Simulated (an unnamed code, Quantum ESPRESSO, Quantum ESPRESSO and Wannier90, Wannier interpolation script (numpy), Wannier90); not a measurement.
# Spin Hall response of AgPt

Wanted: a Wannier model of AgPt with spin–orbit coupling and its spin Hall conductivity.

Main program and level: Quantum ESPRESSO and Wannier90; PBE, plane waves, spinors with spin–orbit coupling; Wannier interpolation.

### 1. Set-up

It takes space group R-3m (No. 166, trigonal). The conventional cell has a = 2.795 Å, b = 2.795 Å, c = 14.239 Å, α = 90.00°, β = 90.00°, γ = 120.00°. Nearest to Ag lie 6 Ag at 2.80 Å and 6 Pt at 2.87 Å. Nearest to Pt lie 6 Pt at 2.80 Å and 6 Ag at 2.87 Å. Farther neighbours are not listed.

Coordinates:

```cif
data_structure
_symmetry_space_group_name_H-M 'R-3m:H'
_symmetry_Int_Tables_number 166
_cell_length_a 2.7953
_cell_length_b 2.7953
_cell_length_c 14.2395
_cell_angle_alpha 90.000
_cell_angle_beta 90.000
_cell_angle_gamma 120.000
_cell_volume 96.36
loop_
_atom_site_label
_atom_site_type_symbol
_atom_site_symmetry_multiplicity
_atom_site_Wyckoff_symbol
_atom_site_fract_x
_atom_site_fract_y
_atom_site_fract_z
_atom_site_occupancy
Ag1 Ag 3 a 0.00000 0.00000 0.00000 1
Pt1 Pt 3 b 0.33333 0.66667 0.16667 1
```

The cell is taken from the Materials Project. The cell comes from a database of computed structures and need not be a phase that has been made.

### 2. SCF on spinors

Without spin–orbit coupling the spin Hall conductivity of a non-magnetic crystal vanishes, so the run uses two-component states. It also sets the energy scale for the windows of the Wannier step.

scf.in

```
&control
  calculation = 'scf', prefix = 'w', outdir = './tmp', pseudo_dir = './pseudo'
/
&system
  ibrav = 0, nat = 2, ntyp = 2
  ecutwfc = 71
  occupations = 'smearing', smearing = 'fd', degauss = 0.003675
  nbnd = 55
  noncolin = .true., lspinorb = .true.
/
&electrons
  conv_thr = 1e-09, mixing_beta = 0.4, mixing_mode = 'plain', electron_maxstep = 100
/
CELL_PARAMETERS angstrom
 1.39767288 0.80694681 4.74649819
 -1.39767288 0.80694681 4.74649819
 0.00000000 -1.61389362 4.74649819
ATOMIC_SPECIES
 Ag 1.0 Ag.upf
 Pt 1.0 Pt.upf
ATOMIC_POSITIONS crystal
 Ag 0.00000000 0.00000000 0.00000000
 Pt 0.50000000 0.50000000 0.50000000
K_POINTS automatic
 9 9 9 0 0 0
```

Started as:

```bash
$ OMP_NUM_THREADS=1 mpirun -n 2 pw.x -nk 2 -in scf.in > scf.out
```

The log of the run:

```text
[excerpt: banner, timings and solver notes left out]
Program PWSCF v.7.5 starts
     bravais-lattice index     =            0
     lattice parameter (alat)  =       9.4739  a.u.
     unit-cell volume          =     216.7562 (a.u.)^3
     number of atoms/cell      =            2
     number of atomic types    =            2
     number of electrons       =        37.00
     number of Kohn-Sham states=           55
     kinetic-energy cutoff     =      71.0000  Ry
     charge density cutoff     =     284.0000  Ry
     scf convergence threshold =      1.0E-09
     mixing beta               =       0.4000
     number of iterations used =            8  plain     mixing
     Exchange-correlation= PBE
                           (   1   4   3   4   0   0   0)
     Non magnetic calculation with spin-orbit
     celldm(1)=   9.473900  celldm(2)=   0.000000  celldm(3)=   0.000000
     celldm(4)=   0.000000  celldm(5)=   0.000000  celldm(6)=   0.000000
     crystal axes: (cart. coord. in units of alat)
               a(1) = (   0.278789   0.160959   0.946768 )
               a(2) = (  -0.278789   0.160959   0.946768 )
               a(3) = (   0.000000  -0.321918   0.946768 )
     reciprocal axes: (cart. coord. in units 2 pi/alat)
               b(1) = (  1.793471  1.035461  0.352075 )
               b(2) = ( -1.793471  1.035461  0.352075 )
               b(3) = (  0.000000 -2.070922  0.352075 )
     PseudoPot. # 1 for Ag read from file:
     ./pseudo/Ag.upf
     Pseudo is Norm-conserving + core correction, Zval = 19.0
     Generated using ONCVPSP code by D. R. Hamann
     PseudoPot. # 2 for Pt read from file:
     ./pseudo/Pt.upf
     Pseudo is Norm-conserving + core correction, Zval = 18.0
     Generated using ONCVPSP code by D. R. Hamann
     atomic species   valence    mass     pseudopotential
     Ag               19.00     1.00000     Ag( 1.00)
     Pt               18.00     1.00000     Pt( 1.00)
     12 Sym. Ops., with inversion, found
   Cartesian axes
     site n.     atom                  positions (alat units)
         1        Ag     tau(   1) = (   0.0000000   0.0000000   0.0000000  )
         2        Pt     tau(   2) = (   0.0000000   0.0000000   1.4201514  )
     number of k points=    85  Fermi-Dirac smearing, width (Ry)=  0.0037
                       cart. coord. in units 2pi/alat
        k(    1) = (   0.0000000   0.0000000   0.0000000), wk =   0.0013717
        k(    2) = (   0.0000000  -0.2301025   0.0391195), wk =   0.0082305
[... cut ...]
   -33.5890 -33.5890 -33.5522 -33.5522 -28.1771 -28.1771 -28.0631 -28.0631
    13.6143  13.6143  14.2622  14.2622  14.8431  14.8431  15.2593  15.2593
    15.7730  15.7730  16.3289  16.3289  16.4276  16.4276  16.6215  16.6215
    18.0921  18.0921  18.3253  18.3253  19.2310  19.2310  19.7482  19.7482
    31.7777  31.7777  32.2524  32.2524  33.9108  33.9108  35.9391  35.9391
    36.5946  36.5946  38.6380  38.6380  39.0766  39.0766  41.3858
          k = 0.0000 0.0000 0.4694 (  2166 PWs)   bands (ev):
   -77.8644 -77.8644 -71.6806 -71.6806 -43.0845 -43.0845 -38.6505 -38.6505
   -33.5611 -33.5611 -33.5163 -33.5163 -28.0576 -28.0576 -28.0490 -28.0490
    12.3543  12.3543  13.4953  13.4953  15.3003  15.3003  15.4836  15.4836
    15.7772  15.7772  16.3618  16.3618  16.3728  16.3728  16.6759  16.6759
    16.9319  16.9319  17.5952  17.5952  18.9753  18.9753  19.5693  19.5693
    30.5047  30.5047  32.9090  32.9090  35.9741  35.9741  37.7909  37.7909
    40.7871  40.7871  41.7681  41.7684  41.8743  41.8744  42.2117
          k =-0.0000 1.8408 0.1565 (  2173 PWs)   bands (ev):
   -77.8622 -77.8622 -71.6785 -71.6785 -43.0920 -43.0920 -38.6570 -38.6570
   -33.5650 -33.5650 -33.5305 -33.5305 -28.0865 -28.0865 -28.0584 -28.0584
    12.8036  12.8036  13.8073  13.8073  15.2338  15.2338  15.3147  15.3147
    15.7655  15.7655  15.9687  15.9687  16.4047  16.4047  16.7399  16.7399
    17.3327  17.3327  17.6991  17.6991  19.0485  19.0485  19.5975  19.5975
    31.3371  31.3371  32.5975  32.5975  36.0805  36.0805  37.1612  37.1612
    38.8217  38.8217  39.4874  39.4874  40.5905  40.5905  41.6946
     the Fermi energy is    20.1141 ev
!    total energy              =    -571.64214685 Ry
     estimated scf accuracy    <          7.7E-12 Ry
     smearing contrib. (-TS)   =      -0.00030318 Ry
     internal energy E=F+TS    =    -571.64184367 Ry
     The total energy is F=E-TS. E is the sum of the following terms:
     one-electron contribution =    -171.81214402 Ry
     hartree contribution      =     108.89597911 Ry
     xc contribution           =     -94.04430089 Ry
     ewald contribution        =    -414.68137788 Ry
     convergence has been achieved in  11 iterations
     XML data file, charge density, pseudopotentials, collected wavefunctions
     Called by init_run:
     Called by electrons:
     Called by c_bands:
     Called by *egterg:
     Called by h_psi:
                                        0.00s GPU  (    1659 calls)
     General routines
     Parallel routines
=------------------------------------------------------------------------------=
   JOB DONE.
=------------------------------------------------------------------------------=
=------------------------------------------------------------------------------=
   JOB DONE.
=------------------------------------------------------------------------------=
```

It took 12 min on 2 MPI ranks of Intel Xeon at 2.70GHz, shared host.

Numbers from this step:

| Item | Value |
| --- | --- |
| Fermi energy | 20.11 eV |

The run, held to time reversal, converged; its Fermi energy lies at 20.11 eV on this program's zero.

### 3. Reference path

A path that lies mostly off the mesh serves as the test of the interpolation.

bands.in

```
&control
  calculation = 'bands', prefix = 'w', outdir = './tmp', pseudo_dir = './pseudo', verbosity = 'low'
/
&system
  ibrav = 0, nat = 2, ntyp = 2
  ecutwfc = 71
  occupations = 'smearing', smearing = 'fd', degauss = 0.003675
  nbnd = 55
  noncolin = .true., lspinorb = .true.
/
&electrons
  conv_thr = 1e-09, mixing_beta = 0.4, mixing_mode = 'plain', electron_maxstep = 100, diago_full_acc = .true.
/
CELL_PARAMETERS angstrom
 1.39767288 0.80694681 4.74649819
 -1.39767288 0.80694681 4.74649819
 0.00000000 -1.61389362 4.74649819
ATOMIC_SPECIES
 Ag 1.0 Ag.upf
 Pt 1.0 Pt.upf
ATOMIC_POSITIONS crystal
 Ag 0.00000000 0.00000000 0.00000000
 Pt 0.50000000 0.50000000 0.50000000
K_POINTS crystal_b
6
 0.00000000 0.00000000 0.00000000 10
 0.50000000 0.50000000 0.50000000 10
 0.81406466 0.18593534 0.50000000 10
 0.50000000 -0.18593534 0.18593534 10
 0.50000000 -0.00000000 0.00000000 10
 0.00000000 0.00000000 0.00000000 10
```

Started as:

```bash
$ OMP_NUM_THREADS=1 mpirun -n 2 pw.x -nk 2 -in bands.in > bands.out
```

The log of the run:

```text
[excerpt: banner, timings and solver notes left out]
[banner, memory and clock lines left out]
     bravais-lattice index     =            0
     lattice parameter (alat)  =       9.4739  a.u.
     unit-cell volume          =     216.7562 (a.u.)^3
     number of atoms/cell      =            2
     number of atomic types    =            2
     number of electrons       =        37.00
     number of Kohn-Sham states=           55
     kinetic-energy cutoff     =      71.0000  Ry
     charge density cutoff     =     284.0000  Ry
     Exchange-correlation= PBE
[...]
-77.8645 -77.8645 -71.6807 -71.6807 -43.0849 -43.0849 -38.6504 -38.6504
   -33.5624 -33.5624 -33.5164 -33.5164 -28.0546 -28.0546 -28.0489 -28.0489
    11.2788  11.2788  13.5345  13.5345  15.2307  15.2307  15.5827  15.5827
    15.7822  15.7822  16.0208  16.0208  16.3944  16.3944  17.2480  17.2480
    17.8932  17.8932  19.1954  19.1954  19.5310  19.5310  19.8590  19.8590
    24.5702  24.5702  35.1755  35.1755  35.8788  35.8788  38.8178  38.8178
    39.3890  39.3890  39.6768  39.6768  40.4046  40.4046  40.8772
     XML data file, pseudopotentials, collected wavefunctions
                                        0.00s GPU  (     920 calls)
                                        0.00s GPU  (     920 calls)
```

It took 3.9 min on 2 MPI ranks; 7.8 min of CPU time.

### 4. States on the Wannier mesh

This interface needs every point of a uniform mesh, without symmetry, and many empty states for the outer window.

nscf.in

```
&control
  calculation = 'nscf', prefix = 'w', outdir = './tmp', pseudo_dir = './pseudo', verbosity = 'low'
/
&system
  ibrav = 0, nat = 2, ntyp = 2
  ecutwfc = 71
  occupations = 'smearing', smearing = 'fd', degauss = 0.003675
  nbnd = 90
  noncolin = .true., lspinorb = .true.
  nosym = .true., noinv = .true.
/
&electrons
  conv_thr = 1e-09, mixing_beta = 0.4, mixing_mode = 'plain', electron_maxstep = 100, diago_full_acc = .true.
/
CELL_PARAMETERS angstrom
 1.39767288 0.80694681 4.74649819
 -1.39767288 0.80694681 4.74649819
 0.00000000 -1.61389362 4.74649819
ATOMIC_SPECIES
 Ag 1.0 Ag.upf
 Pt 1.0 Pt.upf
ATOMIC_POSITIONS crystal
 Ag 0.00000000 0.00000000 0.00000000
 Pt 0.50000000 0.50000000 0.50000000
K_POINTS crystal
216
 0.0000000000 0.0000000000 0.0000000000 0.00462963
 0.0000000000 0.0000000000 0.1666666667 0.00462963
 0.0000000000 0.0000000000 0.3333333333 0.00462963
 ... (the rest of the uniform mesh)
```

Started as:

```bash
$ OMP_NUM_THREADS=1 mpirun -n 2 pw.x -nk 2 -in nscf.in > nscf.out
```

The log of the run:

```text
[excerpt: banner, timings and solver notes left out]
[banner, memory and clock lines left out]
     bravais-lattice index     =            0
     lattice parameter (alat)  =       9.4739  a.u.
     unit-cell volume          =     216.7562 (a.u.)^3
     number of atoms/cell      =            2
     number of atomic types    =            2
     number of electrons       =        37.00
     number of Kohn-Sham states=           90
     kinetic-energy cutoff     =      71.0000  Ry
     charge density cutoff     =     284.0000  Ry
[...]
Dense  grid:    17485 G-vectors     FFT dimensions: (  54,  54,  54)
     The potential is recalculated from file :
     ./tmp/w.save/charge-density
     Starting wfcs are   40 randomized atomic wfcs +   50 random wfcs
     Band Structure Calculation
     End of band structure calculation
     Number of k-points >= 100: set verbosity='high' to print the bands.
     the Fermi energy is    19.8756 ev
     (compare with:    20.1141 eV, computed in scf)
     XML data file, pseudopotentials, collected wavefunctions
                                        0.00s GPU  (    3938 calls)
                                        0.00s GPU  (    3938 calls)
```

It took 29 min on 2 MPI ranks.

### 5. Overlaps, projections and spin matrices

Overlaps between neighbouring points give spreads and the position operator; the spin matrices serve the spin current.

pw2wan.in

```
&inputpp
  outdir = './tmp', prefix = 'w', seedname = 'w'
  write_mmn = .true., write_amn = .true., write_spn = .true., spn_formatted = .true.
/
```

Started as:

```bash
$ OMP_NUM_THREADS=1 mpirun -n 2 pw2wannier90.x -in pw2wan.in > pw2wannier90.out
```

The log of the run:

```text
[excerpt: banner, timings and solver notes left out]
[banner, memory and clock lines left out]
     Reading nscf_save data
     ./tmp/w.save/
     IMPORTANT: XC functional enforced from input :
     Exchange-correlation= PBE
                           (   1   4   3   4   0   0   0)
     Any further DFT definition will be discarded
     Please, verify this is what you really want
     Reading collected, re-writing distributed wavefunctions
      Spin CASE ( non-collinear )
  Wannier mode is: standalone
  -----------------
  *** Reading nnkp
  -----------------
[...]
0.000000    0.000000    0.000000  1  1  1    1.000000
[... cut ...]
  *** Compute  A projections
  Number of local k points =      216
  AMN calculated
  ---------------
  *** Compute  M
  ---------------
  Number of local k points =      216
  MMN calculated
  ------------------
  *** Compute  Spin
  ------------------
  Number of local k points =      216
  SPIN calculated
  *** Orbital terms are not computed
  *** SHC terms are not computed
  ----------------
  *** Write bands
  ----------------
  *** Plot info is not printed
  *** Parity info is not printed
  ------------
  *** Stop pp
  ------------
     Internal routines:
     Internal routines:
```

Run time: 2.7 min. Hardware: 2 MPI ranks; 5.4 min of CPU time.

### 6. Wannier90

The subspace is chosen for smoothness across the zone with the frozen states kept; with no localisation steps the functions are the projections of the trial orbitals on that subspace.

w.win

```
num_wann = 36
num_bands = 74
exclude_bands = 1-16
dis_win_max = 60.61
dis_froz_max = 23.11
dis_num_iter = 100
dis_conv_tol = 1e-7
dis_mix_ratio = 0.8
num_iter = 0
conv_tol = 1e-6
conv_window = 4
num_print_cycles = 50
guiding_centres = true
spinors = true
spn_formatted = true
write_u_matrices = true
begin projections
f=0.000000,0.000000,0.000000:s;p;d
f=0.500000,0.500000,0.500000:s;p;d
end projections
begin unit_cell_cart
ang
 1.39767288 0.80694681 4.74649819
 -1.39767288 0.80694681 4.74649819
 0.00000000 -1.61389362 4.74649819
end unit_cell_cart
begin atoms_frac
Ag 0.00000000 0.00000000 0.00000000
Pt 0.50000000 0.50000000 0.50000000
end atoms_frac
mp_grid = 6 6 6
begin kpoints
 0.0000000000 0.0000000000 0.0000000000
 0.0000000000 0.0000000000 0.1666666667
 0.0000000000 0.0000000000 0.3333333333
 ... (the rest of the uniform mesh)
end kpoints
```

Started as:

```bash
$ OMP_NUM_THREADS=1 mpirun -n 2 wannier90.x w > wannier90.out
```

The log of the run:

```text
[excerpt: banners, tables of k-points and intermediate centres left out]
                                    SYSTEM
                                    ------
                              Lattice Vectors (Ang)
                    a_1     1.397673   0.806947   4.746498
                    a_2    -1.397673   0.806947   4.746498
                    a_3     0.000000  -1.613894   4.746498
                   Unit Cell Volume:      32.11996  (Ang^3)
                        Reciprocal-Space Vectors (Ang^-1)
                    b_1     2.247731   1.297728   0.441251
                    b_2    -2.247731   1.297728   0.441251
                    b_3    -0.000000  -2.595456   0.441251
 *----------------------------------------------------------------------------*
 |   Site       Fractional Coordinate          Cartesian Coordinate (Ang)     |
 +----------------------------------------------------------------------------+
 | ag   1   0.00000   0.00000   0.00000   |    0.00000   0.00000   0.00000    |
 | pt   1   0.50000   0.50000   0.50000   |    0.00000   0.00000   7.11975    |
 *----------------------------------------------------------------------------*
                                ------------
                                K-POINT GRID
[... cut ...]
  WF centre and spread   18  ( -0.000000,  0.000000,  0.000000 )     0.65568873
  WF centre and spread   19  ( -0.000000, -0.000000,  7.119747 )     1.99427739
  WF centre and spread   20  (  0.000000,  0.000000,  7.119747 )     1.99427739
  WF centre and spread   21  ( -0.000000,  0.000000,  7.119747 )     2.22787770
  WF centre and spread   22  ( -0.000000, -0.000000,  7.119747 )     2.22787770
  WF centre and spread   23  (  0.000000, -0.000000,  7.119747 )     2.15326433
  WF centre and spread   24  (  0.000000,  0.000000,  7.119747 )     2.15326433
  WF centre and spread   25  ( -0.000000, -0.000000,  7.119747 )     2.15326856
  WF centre and spread   26  ( -0.000000, -0.000000,  7.119747 )     2.15326856
  WF centre and spread   27  (  0.000000,  0.000000,  7.119747 )     0.84372537
  WF centre and spread   28  (  0.000000, -0.000000,  7.119747 )     0.84372537
  WF centre and spread   29  ( -0.000000, -0.000000,  7.119747 )     0.87490444
  WF centre and spread   30  ( -0.000000, -0.000000,  7.119747 )     0.87490444
  WF centre and spread   31  (  0.000000, -0.000000,  7.119747 )     0.87490448
  WF centre and spread   32  (  0.000000,  0.000000,  7.119747 )     0.87490448
  WF centre and spread   33  (  0.000000,  0.000000,  7.119747 )     0.82666273
  WF centre and spread   34  (  0.000000, -0.000000,  7.119747 )     0.82666273
  WF centre and spread   35  ( -0.000000, -0.000000,  7.119747 )     0.82666274
  WF centre and spread   36  ( -0.000000,  0.000000,  7.119747 )     0.82666274
  Sum of centres and spreads (  0.000000, -0.000000,128.155451 )    47.87828430
         Spreads (Ang^2)       Omega I      =    27.456306470
        ================       Omega D      =     0.000795704
                               Omega OD     =    20.421181759
    Final Spread (Ang^2)       Omega Total  =    47.878283933
 Writing checkpoint file w.chk... done
 *---------------------------------------------------------------------------*
 |                               PLOTTING                                    |
 *---------------------------------------------------------------------------*
 *===========================================================================*
 *===========================================================================*
 All done: wannier90 exiting
```

Hardware: 2 MPI ranks.

Wannier90's subspace iteration was stopped at its cap, which is common practice; the check of the interpolation is the first test of the model.

This step gave:

- gauge-invariant spread: 27.46 Å²
- diagonal spread: 7.96e-4 Å²
- off-diagonal spread: 20.42 Å²
- total spread: 47.88 Å²

[end of part 1 of 2]

[Logs and program files are shortened in this print: banners, set-up blocks, solver, clock and traceback lines can be left out without a mark of their own.]

[Logs are printed without paths, hosts, clocks, repeated set-up lines and the standing remarks that a program may print on its own settings, such as how far it seeks lower states.]

[Hosts, paths, dates, database ids (printed as entryN), source tags and the programs' standing remarks are cut or masked in the printed files.]

[Where a cell is said to come from a database of computed structures, the database is the Materials Project.]

[Lattice constants of own cells that a recipe calls measured were typed without a cited source.]
